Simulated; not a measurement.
# GaSb (F-43m): phonons at finite temperature, part 2 of 3

Aim: the vibrations and stability of GaSb with thermal and zero-point motion included.

DFT PBEsol, scalar-relativistic, plane waves, PAW; PAW set soft_1.

So far. Step 2 (A first coarse run): The start is under -0.072 GPa at this level and looks like a metal on this mesh. Step 4 (Tight relaxation): The residual pressure is -8.7e-5 GPa, small enough for phonons. The relaxed cell has a = 6.112 Å (conventional setting).

The database entry behind the starting cell differs from later determinations by our own check (about 0.4 % long), so it need not match the best structure at ambient conditions.

**5. Sampling the crystal at temperature**

Displacements are drawn from a Gaussian whose width depends on temperature, the forces on them update the Gaussian until it is self-consistent, and the free energy's curvature decides stability.

Input file input.yaml:

```yaml
crystal:
  lattice:
    - [0.0, 3.0557683151, 3.0557683151]
    - [3.0557683151, 0.0, 3.0557683151]
    - [3.0557683151, 3.0557683151, 0.0]
  atoms:
    - { symbol: Ga, position: [0.0, 0.0, 0.0] }
    - { symbol: Sb, position: [0.25, 0.25, 0.25] }
kpoints:
  mp_grid: { grid: [8, 8, 8] }
hamiltonian:
  xc: pbesol
  pseudopotentials: { kind: paw, paw: { folder: soft_1 }, xc_functional: pbe }
scf:
  occupations: { method: methfessel_paxton, width: 0.2 }
  lower_state_search: "off"
output:
  stress: true
  eigenvalues: true
phonons:
  method: fd
  supercell: [2, 2, 2]
  temperatures: { t_max: 1000, t_step: 50 }
  qpath:
    path:
      - [[0.0, 0.0, 0.0], [-0.5, -0.5, 0.0], [-0.375, -0.375, 0.25]]
      - [[-0.375, 0.0, 0.375], [0.0, 0.0, 0.0], [0.0, 0.0, 0.5], [-0.5, -0.25, 0.25], [-0.5, -0.5, 0.0]]
    npoints: 10
  self_consistent:
    temperatures: [150.0, 300.0, 450.0, 600.0, 800.0]
    max_frames: 32
    max_frequency_error: 3.0
  dielectric: false
  interpolated_qmesh: [11, 11, 11]
```

On the command line:

```bash
dft run input.yaml --threads 8 --pin off --max-ram 16384MiB --backend cpu --events-out ev --progress --plain --runs-dir out
```

Numbers of over 12 decimals in the logs are rounded to 6 here.

Log:

```text
[...]
Crystal: 16 atoms, lattice volume = 456.543 Å³
Basis set: ecut = 420 eV, 8873 PW (Γ), exchange–correlation on 120×120×120 points (8 copies of the dense FFT grid, shifted against one another)
Bands: 144, of which v1, the nominal top of the filled ones, is band 112 counted from 1 (111 counted from 0)
Symmetry: 192 space group operations
k-points: 8 of 64 (time reversal used)
[...]
SCF iter   1: F=—  HF=-81212.875919 eV  |F-HF|=—  |Δ(HF+E_count)|=         —  Δρ=8.98e-8  dr2=1.55e-11  ethr=1.00e-12  ⟨swp⟩=3.2  Hψ=2851  notcnv=0  defer=4
[...]
SCF iter   2: F=-81212.875919 eV  HF=-81212.875919 eV  |F-HF|=1.46e-11  |Δ(HF+E_count)|=  1.46e-11  S|Δr|=    0.00e0  Δρ=5.35e-8  dr2=6.49e-12  ethr=1.00e-12  ⟨swp⟩=4.9  Hψ=3230  notcnv=0
SCF 1 converged in 2 iterations: F = -81212.875919 eV  dr2 = 6.49e-12
[...]
Symmetry: 4 space group operations
k-points: 18 of 64 (time reversal used)
[...]
SCF iter   8: F=-81212.875894 eV  HF=-81212.875894 eV  |F-HF|=2.91e-11  |Δ(HF+E_count)|=  5.82e-11  S|Δr|=    0.00e0  Δρ=1.78e-8  dr2=2.02e-12  ethr=1.00e-12  ⟨swp⟩=6.0  Hψ=10206  notcnv=0
SCF 2 converged in 8 iterations: F = -81212.875894 eV  dr2 = 2.02e-12
[...]
SCF iter   8: F=-81212.875891 eV  HF=-81212.875891 eV  |F-HF|=2.91e-11  |Δ(HF+E_count)|=    0.00e0  S|Δr|=    0.00e0  Δρ=1.20e-8  dr2=6.53e-13  ethr=1.00e-12  ⟨swp⟩=5.3  Hψ=10030  notcnv=0
SCF 3 converged in 8 iterations: F = -81212.875891 eV  dr2 = 6.53e-13
[...]
── the supercell at rest and the probe, ahead of the frames of phonons at temperature ──
Symmetry: 1 space group operations
k-points: 36 of 64 (time reversal used)
[...]
SCF iter   1: F=—  HF=-81213.540366 eV  |F-HF|=—  |Δ(HF+E_count)|=         —  Δρ=3.17e-2  dr2=3.28e0  ethr=3.10e-3  ⟨swp⟩=6.2  Hψ=21929  notcnv=0  defer=9
[...]
SCF iter  11: F=-81212.875919 eV  HF=-81212.875919 eV  |F-HF|=7.86e-10  |Δ(HF+E_count)|=   7.10e-9  S|Δr|=    0.00e0  Δρ=3.39e-7  dr2=8.17e-10  ethr=1.00e-12  ⟨swp⟩=3.0  Hψ=18804  notcnv=0
SCF 1 converged in 11 iterations: F = -81212.875919 eV  dr2 = 8.17e-10
[...]
SCF iter   1: F=—  HF=-81213.548973 eV  |F-HF|=—  |Δ(HF+E_count)|=         —  Δρ=3.19e-2  dr2=3.30e0  ethr=3.10e-3  ⟨swp⟩=6.2  Hψ=20606  notcnv=0  defer=9
[...]
SCF iter  12: F=-81212.874354 eV  HF=-81212.874354 eV  |F-HF|=1.02e-10  |Δ(HF+E_count)|=   6.65e-9  S|Δr|=    0.00e0  Δρ=3.71e-7  dr2=9.89e-10  ethr=1.00e-12  ⟨swp⟩=5.0  Hψ=17276  notcnv=0
SCF 2 converged in 12 iterations: F = -81212.874354 eV  dr2 = 9.89e-10
[...]
── population 1 of phonons at temperature: 8 frames at 800 K, the first ──
── frame 1/8 of population 1 ──
[...]
SCF iter   1: F=—  HF=-81212.161624 eV  |F-HF|=—  |Δ(HF+E_count)|=         —  Δρ=3.08e-2  dr2=3.22e0  ethr=3.10e-3  ⟨swp⟩=6.6  Hψ=20596  notcnv=0  defer=12
[...]
SCF iter  16: F=-81211.475768 eV  HF=-81211.475768 eV  |F-HF|=6.40e-10  |Δ(HF+E_count)|=  4.51e-10  S|Δr|=    0.00e0  Δρ=2.44e-7  dr2=5.12e-10  ethr=1.00e-12  ⟨swp⟩=4.8  Hψ=16063  notcnv=0
SCF 1 converged in 16 iterations: F = -81211.475768 eV  dr2 = 5.12e-10
── frame 2/8 of population 1 ──
SCF iter   1: F=—  HF=-81212.154926 eV  |F-HF|=—  |Δ(HF+E_count)|=         —  Δρ=3.08e-2  dr2=3.23e0  ethr=3.10e-3  ⟨swp⟩=6.5  Hψ=20066  notcnv=0  defer=18
[...]
SCF iter   2: F=—  HF=-81211.791102 eV  |F-HF|=—  |Δ(HF+E_count)|=   3.64e-1  S|Δr|=    0.00e0  Δρ=1.94e-2  dr2=1.50e0  ethr=1.44e-3  ⟨swp⟩=1.0  Hψ=5976  notcnv=0  defer=21
[...]
SCF iter   7: F=—  HF=-81211.583851 eV  |F-HF|=—  |Δ(HF+E_count)|=   6.46e-4  S|Δr|=    0.00e0  Δρ=9.92e-5  dr2=1.27e-4  ethr=3.41e-7  ⟨swp⟩=2.0  Hψ=6891  notcnv=0  defer=21
[...]
SCF iter  16: F=-81211.584003 eV  HF=-81211.584003 eV  |F-HF|=7.57e-10  |Δ(HF+E_count)|=  4.07e-10  S|Δr|=    0.00e0  Δρ=2.81e-7  dr2=7.49e-10  ethr=1.00e-12  ⟨swp⟩=4.3  Hψ=16001  notcnv=0
SCF 1 converged in 16 iterations: F = -81211.584003 eV  dr2 = 7.49e-10
SCF converged after 16 iterations
Free energy (F): -81211.584003 eV
[...]
Internal energy: -81211.592411 eV  (E = F + TS)
E sigma→0 (E₀):  -81211.586105 eV
Entropy (-TS):   0.008409 eV (0.526 meV/atom)
Fermi energy:    7.742249 eV
[...]
--- Forces (eV/Å), atoms counted from 1 ---
  atom   1  Ga     0.08869646    -0.59094264     0.37377909
  atom   2  Sb     0.02322280    -0.62956010     0.50783296
  atom   3  Ga    -0.27545750     0.29016706    -0.18950773
  atom   4  Sb     0.47005856     0.80011397    -0.32359762
  atom   5  Ga    -0.46546200     0.05317515    -1.31719620
  atom   6  Sb     0.74974383     1.05179601    -0.26901919
  atom   7  Ga    -0.82467625    -1.14938517    -0.19629065
  atom   8  Sb     0.81402377     0.00722806     0.98213438
  atom   9  Ga    -0.37505342     0.71181460     0.71654443
  atom  10  Sb     0.26082601    -0.58292729    -0.94139631
  atom  11  Ga    -0.34828633    -1.01398006     0.12133327
  atom  12  Sb     0.29469349     0.86130803    -0.19291087
  atom  13  Ga    -1.40625599    -0.04048674     0.30861836
  atom  14  Sb     0.14850507    -0.36370458     1.18184592
  atom  15  Ga     0.44225299     0.21561469     0.31254284
  atom  16  Sb     0.40316818     0.37976866    -1.07471175
  max |Σ_I F_I| component: 9.15e-7 eV/Å
--- Stress (GPa, compression-positive) ---
       -0.026378       0.153674       0.706947
        0.153674       0.049417       0.650525
        0.706947       0.650525      -0.247037
  P = ⅓ Tr σ = -0.0747 GPa (-0.747 kbar)
--- Phonons: 2 displaced members + reference (amplitude 0.0025 Å, Σ member SCF iterations 16) ---
  symmetry images taken by strict's conditions (phonons.symmetry_images: auto; settled by no image being taken that strict refuses)
  ASR residual: 4.686e-5 → 0.000e0 eV/Å²; symmetrization residual: 9.330e-6 eV/Å²
  largest component of a force at the reference: 9.4e-17 eV/Å
  ASR residual per site (eV/Å²): 4.69e-5 4.70e-6
  Γ frequencies (cm⁻¹): 0.00 0.00 0.00 218.17 218.17 218.17
  density of states and harmonic sums: on the 11×11×11 q-mesh, interpolated from the force constants of a 2×2×2 supercell (no non-analytic term)
  largest difference from the sums on the solved wave vectors: F 7.32e-2 eV, S 1.05e-4 and C_V 3.21e-5 eV/K
  zero-point energy: 0.053256 eV/cell   skipped modes (ω ≤ 0): 3   left out of the sums: 3.76e-4 of the cell's modes: C_V's classical limit lies that fraction below 3 k_B per atom; for a crystal, a wire or a layer, F and S can be off by more, and a phonons.interpolated_qmesh denser along its periods is the remedy for the sampling
--- Phonons at temperature: the self-consistent harmonic approximation ---
  24 frames of 16 atoms (2×2×2 cells), in populations of 8, 8 at 800 K and 8 at 450 K: nothing lacks frames
  at 150 K
    the largest error of a frequency is 0.10 times what was asked for; the fitted model misses 2.5 % of the forces, every mode counted alike and far frames for less, of frames that it was not fitted to; the frames count as 6.1 of this Gaussian
    softest of the free energy's second derivatives: 40.62 ± 0.18 cm⁻¹ at q 0.5000 0.0000 0.0000; not told ahead of the last population
    the crystal stands in this phase at this temperature, as far as these wave vectors tell
    the ions' mean positions are those at rest
    free energy -10151.590107 ± 0.000106 eV a cell, of which vibrations 0.019383; entropy 43.687 ± 0.045 J/(mol·K) of cells
      by the supercell's own 45 modes alone, which lack the rigid motions: not to be laid beside figures on a mesh. There are none: the force constants hold no dipole–dipole term between the supercell's wave vectors
      the supercell's own free energy is the best Gaussian's, an upper bound on the crystal's: what lies beyond it on the fitted surface stands below, to be added
    pressure 0.0407 ± 0.1207 GPa; at rest -0.0062, so that the ions' motion makes +0.0469
      stress (GPa, positive in compression): xx 0.0407 ± 0.1207, yy 0.0407 ± 0.1207, zz 0.0407 ± 0.1207, yz 0.0000 ± 0.0000, xz -0.0000 ± 0.0000, xy -0.0000 ± 0.0000
[...]
beyond the Gaussian, in the hollow that it stands in and those that the ions reach from there, by exact statistics on the surface that is fitted to the frames (rings of 6 beads):
      free energy -0.000249 ± 0.000027 eV a cell
      leaving out a pair of frames, or group of many, changes the fitted energy by up to 0.02 k_B T, T the rings' temperature (one standard deviation); of these ± those of the frequencies lack the bias that few frames leave, and those of the mean squares the mean places' part of it
      pressure -0.0031 ± 0.0015 GPa; with it, by the rings' own mean, 0.0376 ± 0.0826, so that the ions' motion makes +0.0438: by the supercell's own 45 modes alone, as the Gaussian's
      mean square displacement, over the three axes, of site 0 from 0, Ga, the most changed: 0.02157 ± 0.00013 Å², of which +0.00041 beyond the Gaussian's
      softest frequency by how far the rings' centres move (above zero always: no sign of whether the crystal stands): 40.57 ± 0.11 cm⁻¹ at q 0.0000 0.0000 0.5000
    frequencies (cm⁻¹; below zero: imaginary; ±: error) of the harmonic crystal, of the Gaussian, of the free energy's second derivatives, each in its own ascending order
      q 0.0000 0.0000 0.0000
           218.17      216.79 ±  0.39      213.12 ±  1.08
           218.17      216.79 ±  0.39      213.12 ±  1.08
           218.17      216.79 ±  0.39      213.12 ±  1.08
      q 0.0000 0.0000 0.5000, and 3 like it
            41.48       41.02 ±  0.12       40.62 ±  0.18
            41.48       41.02 ±  0.12       40.62 ±  0.18
           150.21      148.79 ±  0.13      148.12 ±  0.49
           196.34      195.74 ±  0.55      194.22 ±  0.88
           213.09      211.91 ±  0.15      209.29 ±  0.50
           213.09      211.91 ±  0.15      209.29 ±  0.50
      q 0.0000 0.5000 0.5000, and 2 like it
            51.60       51.02 ±  0.11       50.25 ±  0.38
            51.60       51.02 ±  0.11       50.25 ±  0.38
           155.60      154.38 ±  0.37      153.68 ±  0.49
           203.48      201.90 ±  0.19      200.47 ±  1.12
           203.97      203.44 ±  0.34      201.47 ±  0.39
           203.97      203.44 ±  0.34      201.47 ±  0.39
  at 300 K
[...]
the ions' mean positions are those at rest
[...]
pressure 0.1365 ± 0.0604 GPa; at rest -0.0062, so that the ions' motion makes +0.1427
[...]
free energy -0.001130 ± 0.000054 eV a cell
[...]
q 0.0000 0.0000 0.0000
           218.17      215.63 ±  0.34      208.75 ±  0.52
           218.17      215.63 ±  0.34      208.75 ±  0.52
           218.17      215.63 ±  0.34      208.75 ±  0.52
      q 0.0000 0.0000 0.5000, and 3 like it
            41.48       40.72 ±  0.12       39.94 ±  0.14
            41.48       40.72 ±  0.12       39.94 ±  0.14
           150.21      147.69 ±  0.18      146.37 ±  0.35
           196.34      194.43 ±  0.54      191.51 ±  0.62
           213.09      210.51 ±  0.10      205.53 ±  0.25
           213.09      210.51 ±  0.10      205.53 ±  0.25
      q 0.0000 0.5000 0.5000, and 2 like it
            51.60       50.70 ±  0.14       49.18 ±  0.24
            51.60       50.70 ±  0.14       49.18 ±  0.24
           155.60      153.12 ±  0.37      151.77 ±  0.41
           203.48      200.54 ±  0.24      197.80 ±  0.48
           203.97      202.08 ±  0.19      198.30 ±  0.21
           203.97      202.08 ±  0.19      198.30 ±  0.21
  at 450 K
[...]
the ions' mean positions are those at rest
[...]
pressure 0.2414 ± 0.0197 GPa; at rest -0.0062, so that the ions' motion makes +0.2476
[...]
4 configuration(s) of the rings are solved and fitted beside the frames
      free energy -0.002410 ± 0.000134 eV a cell
[...]
q 0.0000 0.0000 0.0000
           218.17      214.24 ±  0.24      204.42 ±  0.47
           218.17      214.24 ±  0.24      204.42 ±  0.47
           218.17      214.24 ±  0.24      204.42 ±  0.47
      q 0.0000 0.0000 0.5000, and 3 like it
            41.48       40.35 ±  0.13       39.19 ±  0.14
            41.48       40.35 ±  0.13       39.19 ±  0.14
           150.21      146.46 ±  0.16      144.53 ±  0.21
           196.34      193.14 ±  0.28      188.87 ±  0.38
           213.09      209.04 ±  0.11      201.83 ±  0.22
           213.09      209.04 ±  0.11      201.83 ±  0.22
      q 0.0000 0.5000 0.5000, and 2 like it
            51.60       50.24 ±  0.16       47.93 ±  0.22
[...]
at 600 K
[...]
the ions' mean positions are those at rest
[...]
pressure 0.3270 ± 0.0426 GPa; at rest -0.0062, so that the ions' motion makes +0.3332
[...]
free energy -0.004348 ± 0.000179 eV a cell
[...]
q 0.0000 0.0000 0.0000
[...]
q 0.0000 0.0000 0.5000, and 3 like it
[...]
q 0.0000 0.5000 0.5000, and 2 like it
[...]
at 800 K
[...]
the ions' mean positions are those at rest
[...]
pressure 0.4294 ± 0.1589 GPa; at rest -0.0062, so that the ions' motion makes +0.4356
[...]
free energy -0.008355 ± 0.000451 eV a cell
[...]
q 0.0000 0.0000 0.0000
[...]
q 0.0000 0.0000 0.5000, and 3 like it
            41.48       39.62 ±  2.88       37.56 ±  3.54
            41.48       39.62 ±  2.88       37.56 ±  3.54
           150.21      142.81 ±  1.96      139.45 ±  2.81
           196.34      189.88 ±  2.64      182.66 ±  4.57
           213.09      205.65 ±  2.09      193.92 ±  5.21
           213.09      205.65 ±  2.09      193.92 ±  5.21
      q 0.0000 0.5000 0.5000, and 2 like it
            51.60       49.01 ±  2.81       45.04 ±  4.05
            51.60       49.01 ±  2.81       45.04 ±  4.05
           155.60      149.16 ±  1.96      145.77 ±  2.86
           203.48      195.17 ±  1.86      188.31 ±  3.72
           203.97      198.19 ±  2.25      189.05 ±  4.67
           203.97      198.19 ±  2.25      189.05 ±  4.67
```

It took 27 min on 8 threads of Arm Neoverse V1, shared host; peak memory 3.6 GiB; 3.5 h of CPU time.

This step gave:

```yaml
point_group: -43m
frames_solved: 28
pressure_of_the_lattice_at_rest: -0.006237 GPa
```

150 K; each column in its own order of rank; one wavevector of each set of like ones; translations left out; no LO-TO term. Modes at 150K, by row:

```csv
q1,q2,q3,rank,harmonic (cm⁻¹),gaussian (cm⁻¹),gaussian error (cm⁻¹),hessian (cm⁻¹),hessian error (cm⁻¹),path integral (cm⁻¹),path integral error (cm⁻¹)
0,0,0,1,218.2,216.8,0.4,213.1,1.1,212.6,0.6
0,0,0,2,218.2,216.8,0.4,213.1,1.1,212.6,0.6
0,0,0,3,218.2,216.8,0.4,213.1,1.1,212.6,0.6
0,0,0.5,1,41.5,41,0.1,40.6,0.2,40.6,0.1
0,0,0.5,2,41.5,41,0.1,40.6,0.2,40.6,0.1
0,0,0.5,3,150.2,148.8,0.1,148.1,0.5,147.9,0.2
0,0,0.5,4,196.3,195.7,0.6,194.2,0.9,193.9,0.4
0,0,0.5,5,213.1,211.9,0.2,209.3,0.5,209.1,0.2
0,0,0.5,6,213.1,211.9,0.2,209.3,0.5,209.1,0.2
0,0.5,0.5,1,51.6,51,0.1,50.2,0.4,50.2,0.1
0,0.5,0.5,2,51.6,51,0.1,50.2,0.4,50.2,0.1
0,0.5,0.5,3,155.6,154.4,0.4,153.7,0.5,153.7,0.4
0,0.5,0.5,4,203.5,201.9,0.2,200.5,1.1,200.2,0.2
0,0.5,0.5,5,204,203.4,0.3,201.5,0.4,201.1,0.4
0,0.5,0.5,6,204,203.4,0.3,201.5,0.4,201.1,0.4
```

300 K; each column in its own order of rank; one wavevector of each set of like ones; translations left out; no LO-TO term. Modes at 300K, by row:

```csv
q1,q2,q3,rank,harmonic (cm⁻¹),gaussian (cm⁻¹),gaussian error (cm⁻¹),hessian (cm⁻¹),hessian error (cm⁻¹),path integral (cm⁻¹),path integral error (cm⁻¹)
0,0,0,1,218.2,215.6,0.3,208.8,0.5,206.8,0.6
0,0,0,2,218.2,215.6,0.3,208.8,0.5,206.8,0.6
0,0,0,3,218.2,215.6,0.3,208.8,0.5,206.8,0.6
0,0,0.5,1,41.5,40.7,0.1,39.9,0.1,39.8,0.1
0,0,0.5,2,41.5,40.7,0.1,39.9,0.1,39.8,0.1
0,0,0.5,3,150.2,147.7,0.2,146.4,0.3,146.4,0.2
0,0,0.5,4,196.3,194.4,0.5,191.5,0.6,191.1,0.5
0,0,0.5,5,213.1,210.5,0.1,205.5,0.3,204.4,0.2
0,0,0.5,6,213.1,210.5,0.1,205.5,0.3,204.4,0.2
0,0.5,0.5,1,51.6,50.7,0.1,49.2,0.2,49,0.1
0,0.5,0.5,2,51.6,50.7,0.1,49.2,0.2,49,0.1
0,0.5,0.5,3,155.6,153.1,0.4,151.8,0.4,151.5,0.4
0,0.5,0.5,4,203.5,200.5,0.2,197.8,0.5,197,0.3
0,0.5,0.5,5,204,202.1,0.2,198.3,0.2,197.7,0.3
0,0.5,0.5,6,204,202.1,0.2,198.3,0.2,197.7,0.3
```

450 K; each column in its own order of rank; one wavevector of each set of like ones; translations left out; no LO-TO term. Modes at 450K, by row:

```csv
q1,q2,q3,rank,harmonic (cm⁻¹),gaussian (cm⁻¹),gaussian error (cm⁻¹),hessian (cm⁻¹),hessian error (cm⁻¹),path integral (cm⁻¹),path integral error (cm⁻¹)
0,0,0,1,218.2,214.2,0.2,204.4,0.5,200.4,0.9
0,0,0,2,218.2,214.2,0.2,204.4,0.5,200.4,0.9
0,0,0,3,218.2,214.2,0.2,204.4,0.5,200.4,0.9
0,0,0.5,1,41.5,40.4,0.1,39.2,0.1,39.2,0.1
0,0,0.5,2,41.5,40.4,0.1,39.2,0.1,39.2,0.1
0,0,0.5,3,150.2,146.5,0.2,144.5,0.2,144,0.4
0,0,0.5,4,196.3,193.1,0.3,188.9,0.4,188.1,0.8
0,0,0.5,5,213.1,209,0.1,201.8,0.2,200.4,0.9
0,0,0.5,6,213.1,209,0.1,201.8,0.2,200.4,0.9
0,0.5,0.5,1,51.6,50.2,0.2,47.9,0.2,47.9,0.2
0,0.5,0.5,2,51.6,50.2,0.2,47.9,0.2,47.9,0.2
0,0.5,0.5,3,155.6,152.1,0.2,150.1,0.4,149.6,0.4
0,0.5,0.5,4,203.5,199.2,0.2,195.2,0.3,194.2,0.7
0,0.5,0.5,5,204,200.8,0.1,195.3,0.2,194.5,0.8
0,0.5,0.5,6,204,200.8,0.1,195.3,0.2,194.5,0.8
```

[end of part 2 of 3]

[Logs are printed without paths, hosts, clocks, repeated set-up lines and the standing remarks that a program may print on its own settings, such as how far it seeks lower states.]

[Hosts, paths, dates, database ids (printed as entryN), source tags and the programs' standing remarks are cut or masked in the printed files.]

[A step with changed settings may run another functional than the one named; its input shows which.]

[Pressures of single members of a volume series are the stress at the run's cutoff; with an incomplete basis they can lie off −dE/dV of the same runs, and they are not shown converged.]
